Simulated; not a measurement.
# La3In: spectral function in the small cell's zone, part 2 of 2

How much of the parent's band structure survives the superstructure in La3In? Spin–orbit coupling is left out of the bands unless a step names it.

DFT, LDA+U, plane-wave PAW, default files, scalar-relativistic.

So far: The structure; Effective bands.

The database entry behind the starting cell differs from later determinations by our own check (about 0.6 % long), so it need not match the best structure at ambient conditions.

## (2) Effective bands (continued)

Simulated valence spectra by photon energy, shown to 13 eV, since a deeper line would dwarf them at some energies; the 100 % can be that line's tail at the edge; this run's widths, added to any smearing of the DOS itself: Gaussian 0.15 eV, Lorentzian 0.1 eV plus 0.05 an eV of depth. Table of intensity by binding energy, zero at the Fermi level; values in % of the maximum within 13 eV:

```tsv
binding energy (eV)	21.2 eV	60 eV	400 eV	1486.7 eV	5950 eV
-1.0	1.15	0.504	0.991	1.26	2.17
-0.5	2.73	0.718	1.76	2.22	3.51
0.0	45.8	5.96	21.9	26.9	36.3
0.5	80.1	9.87	37.5	47.3	65.3
1.0	90.9	10.9	42.1	54.6	79.2
1.5	41.6	5.28	20.1	27.4	46.1
2.0	27.6	3.80	14.4	20.2	39.3
2.5	6.23	1.34	3.76	5.15	9.75
3.0	1.50	0.875	1.62	2.12	4.27
3.5	0.956	0.892	1.51	1.97	4.31
4.0	1.03	1.01	1.83	2.45	6.11
4.5	2.85	1.53	4.02	5.75	17.7
5.0	12.1	3.62	13.9	20.8	70.4
5.5	3.52	1.92	5.13	7.47	23.7
6.0	0.921	1.50	2.47	3.29	8.41
6.5	0.408	1.57	2.11	2.63	5.55
7.0	0.254	1.77	2.20	2.67	5.15
7.5	0.181	2.04	2.44	2.91	5.33
8.0	0.139	2.38	2.79	3.29	5.79
8.5	0.111	2.84	3.27	3.81	6.49
9.0	0.0922	3.45	3.91	4.50	7.43
9.5	0.0779	4.29	4.79	5.45	8.70
10.0	0.0670	5.48	6.04	6.78	10.4
10.5	0.0583	7.26	7.88	8.71	12.8
11.0	0.0514	10.1	10.8	11.7	16.3
11.5	-	14.9	15.7	16.7	21.9
12.0	-	24.2	25.0	26.1	31.6
12.5	-	45.7	46.4	47.4	52.2
```

Maxima picked by a test of local sharpness, so broad peaks and shoulders can be missing; peaks within 0.45 eV of a curve's cut are left out. Valence peaks, by row:

```tsv
photon energy (eV)	binding energy (eV)	height (% of the maximum within 13 eV)	main shell	its share (%)
21.2	4.95	12.41	La 5d	98.17
21.2	1.95	28.57	La 5d	93.63
21.2	0.8	100	La 5d	97.1
21.2	0.15	69.52	La 5d	98.31
60	16.35	35.68	La 5p	67
60	13.75	464.3	In 4d	99.77
60	0.8	11.99	La 5d	74.1
400	16.45	119	La 5p	89.78
400	13.75	458	In 4d	98.98
400	4.95	14.38	In 5s	49.54
400	1.95	14.9	La 5d	68.38
400	0.8	46.13	La 5d	80.19
400	0.15	32.77	La 5d	79.45
1487	16.45	234.4	La 5p	94.8
1487	13.75	449.4	In 4d	97.9
1487	4.95	21.48	In 5s	57.71
1487	1.95	20.91	La 5d	67.28
1487	0.8	59.36	La 5d	86.01
5950	16.5	800.7	La 5p	98.48
5950	13.75	406.9	In 4d	91.94
5950	4.95	72.89	In 5s	79.24
5950	1.95	40.72	La 5d	41.39
5950	1.25	73.6	La 5d	60.46
5950	0.8	83.84	La 5d	72.98
5950	0.15	53.42	La 5d	80.62
```

Broadened DOS, unweighted empty DOS against E, zero at the Fermi level; read off at these points:

E (eV), broadened DOS, unweighted empty DOS (states/eV/cell) and a bar:
```
    -0.93       0.00 
    -0.82       0.00 
    -0.72       0.00 
    -0.62       0.01 
    -0.53       0.05 
    -0.42       0.16 #
    -0.33       0.42 ##
    -0.23       0.92 ####
    -0.12       1.68 ########
    -0.03       2.57 ############
     0.07       3.34 ################
     0.17       3.77 ##################
     0.28       3.86 ##################
     0.38       3.75 ##################
     0.47       3.66 #################
     0.57       3.72 ##################
     0.68       4.00 ###################
     0.78       4.52 #####################
     0.88       5.21 #########################
     0.97       5.90 ############################
     1.07       6.35 ##############################
     1.18       6.35 ##############################
     1.27       5.85 ############################
     1.38       4.96 #######################
     1.48       3.92 ##################
     1.57       2.96 ##############
     1.68       2.31 ###########
     1.77       2.05 ##########
     1.88       2.16 ##########
     1.98       2.56 ############
```

Recipe: projected DOS times atomic cross section and asymmetry factor (unpolarised light, 54.7° from the beam), occupied states only, Fermi edge at 77 K, a Lorentzian width of 0.1 eV growing by 0.05 eV per eV of binding energy, and a resolution of 0.15 eV. Curves are cut 10 eV under the photon energy, above any shell that the free atom's threshold puts out of reach, or at the lower edge of the window: 11.2 eV at 21.2 eV, 19.2 eV at 60 eV, 19.2 eV at 400 eV, 19.2 eV at 1486.7 eV and 19.2 eV at 5950 eV. A star in tables and legends marks shells that hold the states left over by the projection (0.1 % of the filled ones), a stand-in for orbitals that the files don't project on. Matrix elements of the solid and inelastic losses aren't modelled, nor non-dipole terms, which matter above 3 keV.

How the area divides among the shells (%):

```tsv
shell	21.2 eV	60 eV	400 eV	1486.7 eV	5950 eV
La 5p	0.0	8.0	26.2	42.0	71.7
La 5d	96.7	2.3	6.9	7.4	4.3
In 5s	0.0	0.2	0.7	1.0	2.2
In 5p	2.9	0.1	0.5	0.8	1.1
In 4d	0.0	88.9	64.4	48.2	19.7
```

States with weight above 0.08 nearest the zero at Γ of the zone, within the window kept, -5.9 to 2.9 eV (levels that the program groups as degenerate share a row):

```tsv
E (eV)	weight, total
-5.92	0.58
-2.66	0.21
-0.96	0.13
-0.92	0.42
1.27	0.41
2.92	2.16
```

States with weight above 0.08 nearest the zero at X of the zone, within the window kept, -5.9 to 2.9 eV (levels that the program groups as degenerate share a row):

```tsv
E (eV)	weight, total
-5.92	0.14
-2.66	0.26
-0.96	0.62
-0.92	0.86
1.27	0.86
2.92	0.28
```

States with weight above 0.08 nearest the zero at U of the zone, within the window kept, -5.9 to 2.9 eV (levels that the program groups as degenerate share a row):

```tsv
E (eV)	weight, total
-5.18	0.16
-1.80	0.23
-1.27	0.55
-1.19	0.09
-1.00	0.17
-0.35	0.56
0.29	0.20
1.30	0.39
2.56	0.10
```

States with weight above 0.08 nearest the zero at K of the zone, within the window kept, -5.9 to 2.9 eV (levels that the program groups as degenerate share a row):

```tsv
E (eV)	weight, total
-5.18	0.16
-1.80	0.23
-1.27	0.55
-1.19	0.09
-1.00	0.17
-0.35	0.56
0.29	0.20
1.30	0.39
2.56	0.10
```

At this lattice the functional leaves a pressure of -3.2 GPa, which narrows the bands against the functional's own equilibrium. At the Fermi level the DOS is 6.35 states/eV a cell, and on the broadened curves La 5d holds 77 % of the total there.

## (3) Results

```yaml
least_gap_of_the_main_run_on_its_meshes_and_path: under 0.05 eV or none
weight_of_the_stored_levels_near_the_edges_6_ev_each_way_at_most_held_by_levels_of_under_half_a_state: 60 %, in 8.2 levels a point
strongest_listed_peak_within_13_ev_of_the_zero_at_1486p7_ev: 0.8 eV binding, mostly La 5d
strongest_listed_peak_within_13_ev_of_the_zero_at_21p2_ev: 0.8 eV binding, mostly La 5d
```

In words: In La3In, 11 % of the unfolded weight of the stored levels near the edges (6 eV each way at most) lies in levels of weight 0.8 or more, which follow one band of the small cell, and 60 % in levels under 0.5; close or degenerate levels can share a band's weight without a visible splitting, and the cell has no clear gap on its mesh. At 21.2 eV the valence spectrum has its highest listed peaks within 10.8 eV at 0.1 eV (La 5d), 0.8 eV (La 5d) and 1.9 eV (La 5d). At 1486.7 eV the valence spectrum has its highest listed peak within 13 eV at 0.8 eV (La 5d), and the deeper In 4d line at 13.8 eV is higher still (without the spin–orbit splitting that a measurement shows). The shell named is the one with most of the intensity, cross sections included, not always the one with most states there. Spin–orbit coupling is left out, which matters for the heavy atoms here. The small cell is a construct: the lattice that results if the sites told apart by the superstructure are taken as alike. No such crystal need exist. Point labels of the unfolded spectra are those of the small cell's ideal zone; band tables of other cells use their own zones, and a strained cell shifts the points a little. In an ordered cell, fractional weights come from the new period, which folds the small cell's bands onto each other and mixes them.

Measured cost: 5.5 s on 4 threads of AMD EPYC 9R45 (Zen 5), shared host (SCF, states at listed k-points, bands and DOS, LDA+U, La3In, 4 atoms, k-mesh 8×8×8, cutoff 420 eV, dense mesh 10×10×10).

[Logs are printed without paths, hosts, clocks, repeated set-up lines and the standing remarks that a program may print on its own settings, such as how far it seeks lower states.]

[Hosts, paths, dates, database ids (printed as entryN), source tags and the programs' standing remarks are cut or masked in the printed files.]

[Maps of the electrostatic potential energy from the program leave out the sawtooth potential of an applied field or a dipole correction, so their vacuum need not be flat; work functions include it.]
